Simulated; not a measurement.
# One crystal, many levels of theory: InSe (layers cut from the bulk crystal), part 2 of 2

Wanted: a ladder of band gaps for InSe (layers cut from the bulk crystal), from density functionals to G0W0.

Density functionals, hybrids and G0W0, plane waves, PAW. Known limits of the many-body steps: finite bands, screening cutoff and k mesh; no spin-orbit coupling in G0W0; d shells not analysed; screening cutoff under 40 eV in some runs.

So far. Step 5 (HSE06 on the 6×6×1 mesh): Over mesh and listed points the gap is 2.404 eV, from k = (0.100, 0.100, 0.000) to k = Γ. The least direct gap found is 2.460 eV, at k = Γ. On the 6×6×1 mesh alone the same run gives 2.406 eV, so that mesh misses an edge of HSE06: 2.406 − 2.404 = +0.002 eV. HSE06 against PBE: 2.404 − 1.622 = +0.782 eV, with the same mesh, files and cutoff, and both edges at the same k points.

In doubt: masses and optical values from hybrid runs of this build are listed as unsure (step 8), which bears on the screening that GW takes from such a start.

### 7. G0W0@PBE, 6×6×1 mesh, 776 empty bands, screening to 80 eV

G0W0 replaces the xc potential by a self-energy built once from the orbitals of the start. Levels are corrected in the window of bands that the input names, at points of the mesh.

This step: G0W0 on PBE, plane waves, PAW.

input.yaml

```yaml
crystal:
  lattice:
    - [4.0283608186, 0.0, 0.0]
    - [-2.0141804093, 3.4886628045, 0.0]
    - [0.0, 0.0, 34.0]
  atoms:
    - { symbol: Se, position: [0.3333333333, 0.6666666667, 0.4208345916] }
    - { symbol: In, position: [0.6666666667, 0.3333333333, 0.4589064024] }
    - { symbol: In, position: [0.6666666667, 0.3333333333, 0.5410935976] }
    - { symbol: Se, position: [0.3333333333, 0.6666666667, 0.5791654084] }
  periodic: [true, true, false]
kpoints:
  mp_grid: { grid: [6, 6, 1] }
hamiltonian:
  xc: pbe
scf:
  occupations: { method: fixed }
  convergence: { dr2_threshold: 1.0e-10 }
gw:
  n_empty_bands: 776
  ecut_chi: 80.0
  qp_bands: [v2, c2]
  qp_kpoints: band_edges
  screening: { model: contour_deformation }
```

Command:

```
dft run input.yaml --threads 3 --pin off --max-ram 92160MiB --backend cuda --events-out ev --progress --plain --runs-dir out --devices 1 --max-vram 13GiB  # rebuilt from the run's record
```

Numbers of over 12 decimals in the logs are rounded to 6 here.

What it wrote:

```text
GPUs: using 1 of 1 available (devices: 1).
[...]
GPU FFT provider: cuFFT
GPU libraries: cuBLAS 13.8.2, cuFFT 12.4.0, cuSOLVER 12.3.4
Crystal: 4 atoms, lattice volume = 477.822 Å³
Basis set: ecut = 420 eV, 9353 PW (Γ)
Bands: 35, of which v1, the nominal top of the filled ones, is band 29 counted from 1 (28 counted from 0)
Symmetry: 12 space group operations
[...]
k-points: 7 of 36 (time reversal used)
[...]
1    31     -2.4826    -7.4130    -3.6109   -11.4969  0.7685    -2.0034    -2.0096  root
[...]
6    28     -7.2465   -16.8278     2.1537   -13.9260  0.7078    -8.0190    -7.9945  root
     6    29     -7.0576   -14.8603     1.2710   -12.7865  0.7465    -7.8797    -7.8604  root
     6    30     -3.4140    -6.9279    -3.0834   -10.3020  0.7731    -3.1215    -3.1234  root
     6    31     -2.8801   -10.3925    -3.5421   -14.5777  0.7587    -2.2265    -2.2370  root
[key lines of the parts left out:]
SCF converged after 9 iterations
Free energy (F): -22135.920506 eV
Fermi energy:    -5.989695 eV
```

Elapsed: 35 s, on 1 × NVIDIA H100 80GB HBM3 (shared by 6 runs) with 3 threads of AMD EPYC 7R13 (Zen 3), shared host; peak memory 2.9 GiB.

This step gave:

```yaml
bands_summed: 805
plane_waves_in_the_screening_matrix: 727
g0w0_gap_over_the_corrected_points: 2.832 eV
k_of_the_valence_top: 0, 0.1667, 0
k_of_the_conduction_bottom: 0, 0, 0
starting_gap_on_the_mesh: 1.625 eV
z_at_the_valence_top: 0.7435
z_at_the_conduction_bottom: 0.7723
least_direct_g0w0_gap_over_the_corrected_points: 2.899 eV
```

Over 6 of 7 irreducible mesh points the G0W0 gap is 2.832 eV, from k = (0.000, 0.167, 0.000) to k = Γ. The PBE gap of this run on the mesh is 1.625 eV. The two states that bound the G0W0 gap lie that far apart at the start, so the correction of the gap is 2.832 − 1.625 = +1.207 eV.

### 8. G0W0@HSE06, 6×6×1 mesh, 360 empty bands, screening to 48 eV

This step: G0W0 on HSE06, plane waves, PAW.

Changes to input.yaml since step 7:

```diff
@@ -14,9 +14,8 @@
 hamiltonian:
-  xc: pbe
+  xc: hse06
 scf:
   occupations: { method: fixed }
-  convergence: { dr2_threshold: 1.0e-10 }
 gw:
-  n_empty_bands: 776
-  ecut_chi: 80.0
+  n_empty_bands: 360
+  ecut_chi: 48.0
   qp_bands: [v2, c2]
```

What it wrote:

```text
GPUs: using 1 of 1 available (devices: 1).
[...]
GPU FFT provider: cuFFT
GPU libraries: cuBLAS 13.8.2, cuFFT 12.4.0, cuSOLVER 12.3.4
Crystal: 4 atoms, lattice volume = 477.822 Å³
Basis set: ecut = 420 eV, 9353 PW (Γ)
Bands: 35, of which v1, the nominal top of the filled ones, is band 29 counted from 1 (28 counted from 0)
Symmetry: 12 space group operations
[...]
k-points: 7 of 36 (time reversal used)
[...]
1    30     -3.1768   -10.1303    -2.8356   -13.7098  0.7991    -2.4246    -2.4331  root
     1    31     -2.2309    -7.0359    -3.2413   -10.8216  0.8035    -1.6816    -1.6864  root
[...]
6    28     -7.9826   -16.8321     2.0774   -14.5659  0.7533    -8.1723    -8.1714  root
     6    29     -7.6704   -14.8406     1.3034   -13.2132  0.7843    -7.9960    -7.9943  root
     6    30     -3.3614    -6.5837    -2.8328    -9.8276  0.8063    -2.9479    -2.9504  root
     6    31     -2.5388    -9.9708    -3.1163   -13.8739  0.7960    -1.7415    -1.7521  root
[key lines of the parts left out:]
Free energy (F): -22146.944187 eV
Fermi energy:    -6.539657 eV
```

Elapsed: 75 s, on 1 × NVIDIA H100 80GB HBM3 (shared by 6 runs) with 3 threads; peak memory 2.5 GiB; 94 s of CPU time.

This step gave:

```
bands summed                                    : 389
plane waves in the screening matrix             : 351
G0W0 gap over the corrected points              : 3.312 eV
k of the valence top                            : 0, 0.1667, 0
k of the conduction bottom                      : 0, 0, 0
starting gap on the mesh                        : 2.406 eV
Z at the valence top                            : 0.7837
Z at the conduction bottom                      : 0.8087
least direct G0W0 gap over the corrected points : 3.385 eV
```

Over 6 of 7 irreducible mesh points the G0W0 gap is 3.312 eV, from k = (0.000, 0.167, 0.000) to k = Γ. The HSE06 gap of this run on the mesh is 2.406 eV. The two states that bound the G0W0 gap lie that far apart at the start, so the correction of the gap is 3.312 − 2.406 = +0.906 eV. G0W0@HSE06 against G0W0@PBE with 389 bands (a further run, in the table below): 3.312 − 2.818 = +0.494 eV, with the same mesh, files and cutoffs, and both edges at the same k points.

### 9. All levels together

Each gap is the least one over the points named; times are wall times on shared hosts, not benchmarks. A G0W0 time includes the run's own self-consistent start. Runs with listed points see these and the mesh alone, so an edge that moves elsewhere is missed. Rows marked * are further runs, not shown as steps, whose inputs differ from the G0W0 step on the same start in the columns given; solver thresholds can differ too.

```tsv
level	mesh	files, cutoff	bands summed, screening	points	gap (eV)	valence top	conduction bottom	least direct gap (eV)	time
PBE	6×6×1	soft_2 PAW, 420 eV	-	mesh and path	1.622	(0.100, 0.100, 0.000)	Γ	1.693	12 s
PBE+SOC	6×6×1	soft_2 PAW, 420 eV	-	mesh and path	1.599	(0.067, 0.067, 0.000)	Γ	1.634	11 s
r2SCAN	6×6×1	soft_2 PAW, 500 eV	-	mesh and listed points	2.048	(0.100, 0.100, 0.000)	Γ	2.104	7.4 s
HSE06	6×6×1	soft_2 PAW, 420 eV	-	mesh and listed points	2.404	(0.100, 0.100, 0.000)	Γ	2.460	45 s
PBE0	6×6×1	soft_2 PAW, 420 eV	-	mesh and listed points	3.055	(0.100, 0.100, 0.000)	Γ	3.116	31 s
G0W0@PBE*	6×6×1	soft_2 PAW, 420 eV	156, 24 eV	6 of 7 irreducible mesh points	2.835	(0.000, 0.167, 0.000)	Γ	2.939	15 s
G0W0@PBE*	6×6×1	soft_2 PAW, 420 eV	389, 48 eV	6 of 7 irreducible mesh points	2.818	(0.000, 0.167, 0.000)	Γ	2.898	31 s
G0W0@PBE	6×6×1	soft_2 PAW, 420 eV	805, 80 eV	6 of 7 irreducible mesh points	2.832	(0.000, 0.167, 0.000)	Γ	2.899	35 s
G0W0@PBE*	6×6×1	soft_2 PAW, 420 eV	1455, 120 eV	6 of 7 irreducible mesh points	2.826	(0.000, 0.167, 0.000)	Γ	2.888	2 min
G0W0@PBE*	9×9×1	soft_2 PAW, 420 eV	389, 48 eV	10 of 12 irreducible mesh points	2.874	(0.111, 0.111, 0.000)	Γ	2.960	90 s
G0W0@PBE*	3×3×1	soft_2 PAW, 420 eV	389, 48 eV	2 of 3 irreducible mesh points	2.290	Γ	Γ	2.290	17 s
G0W0@HSE06	6×6×1	soft_2 PAW, 420 eV	389, 48 eV	6 of 7 irreducible mesh points	3.312	(0.000, 0.167, 0.000)	Γ	3.385	75 s
```

### 10. Results

```json
{
  "PBE, over mesh and path": "1.622 eV",
  "PBE+SOC, over mesh and path": "1.599 eV",
  "r2SCAN, over mesh and listed points": "2.048 eV",
  "HSE06, over mesh and listed points": "2.404 eV",
  "PBE0, over mesh and listed points": "3.055 eV",
  "G0W0@PBE (805 bands, 6×6×1), over 6 of 7 irreducible mesh points": "2.832 eV",
  "G0W0@HSE06, over 6 of 7 irreducible mesh points": "3.312 eV",
  "known limits": "finite bands, screening cutoff and k mesh; no spin-orbit coupling in G0W0; d shells not analysed; screening cutoff under 40 eV in some runs"
}
```

What this shows: The rows run from 1.599 eV (PBE+SOC) to 3.312 eV (G0W0@HSE06). They differ in mesh, plane-wave cutoff, bands and screening cutoff of G0W0 and the points over which the gap was sought as well as in level, so only pairs that share these are like for like. HSE06 against PBE: 2.404 − 1.622 = +0.782 eV, with the same mesh, files and cutoff, and both edges at the same k points. PBE0 against HSE06: 3.055 − 2.404 = +0.651 eV, with the same mesh, files and cutoff, and both edges at the same k points. G0W0@HSE06 against G0W0@PBE with 389 bands: 3.312 − 2.818 = +0.494 eV, with the same mesh, files and cutoffs, and both edges at the same k points. G0W0@PBE (805 bands, 6×6×1) moves the gap of its own start on the mesh by 2.832 − 1.625 = +1.207 eV, between the same two levels. Over mesh and path, PBE puts the valence top at k = (0.100, 0.100, 0.000), where no G0W0 correction was computed. The G0W0 gap over the whole zone is therefore not known from this run; at its settings it can only be equal to or under the 2.832 eV found, and no correction is carried over from another point. For the start itself the gap is 1.622 eV over mesh and path and 1.625 eV on the mesh of the G0W0 run. G0W0@HSE06 moves the gap of its own start on the mesh by 3.312 − 2.406 = +0.906 eV, between the same two levels. Over mesh and listed points, HSE06 puts the valence top at k = (0.100, 0.100, 0.000), where no G0W0 correction was computed. The G0W0 gap over the whole zone is therefore not known from this run; at its settings it can only be equal to or under the 3.312 eV found, and no correction is carried over from another point. For the start itself the gap is 2.404 eV over mesh and listed points and 2.406 eV on the mesh of the G0W0 run. What spin-orbit coupling does to the G0W0 levels was not computed, so no sum with the G0W0 gap is formed. For G0W0@PBE: from 156 bands and 24 eV to 1455 bands and 120 eV the gap moves by 2.826 − 2.835 = −0.009 eV (rung by rung 2.835, 2.818, 2.832, 2.826 eV); bands and screening cutoff rise together, so their parts are not told apart. The gap turns back along the series (2.835, 2.818, 2.832, 2.826 eV), so no line is drawn and the limit is not known. The other G0W0 rows are shown at one basis each (389 bands), so their distance from the limit is not known here. With the 9×9×1 mesh in place of the 6×6×1 mesh and all else as in the G0W0@PBE row with 389 bands, the gap differs by 2.874 − 2.818 = +0.056 eV, and that of the start by 1.628 − 1.625 = +0.003 eV; an edge lies at another k point, so this need not be the shift of one pair of states. With the 3×3×1 mesh in place of the 6×6×1 mesh and all else as in the G0W0@PBE row with 389 bands, the gap differs by 2.290 − 2.818 = −0.528 eV, and that of the start by 1.686 − 1.625 = +0.061 eV; an edge lies at another k point, so this need not be the shift of one pair of states. The G0W0 runs are scalar-relativistic. One-shot GW is known to converge slowly in bands for compounds with shallow d shells. The cell holds In; the filling of the d shell and its place against the gap were not analysed here. G0W0 is shown with one set of atomic data (soft_2 PAW), so the error from the files is not known here. A screening cutoff under 40 eV is crude: G0W0@PBE with 156 bands at 24 eV.

[Paths, hosts, dates, memory and timing lines, banners, echoed tables and standing remarks are left out of the program output.]

[Logs are printed without paths, hosts, clocks, repeated set-up lines and the standing remarks that a program may print on its own settings, such as how far it seeks lower states.]

[Runs of the session that timed out or met a known fault of the program may be left out.]

[Cells called generated may have been cut or substituted from an entry of the Crystallography Open Database or the Materials Project.]

[Hosts, paths, dates, database ids (printed as entryN), source tags and the programs' standing remarks are cut or masked in the printed files.]
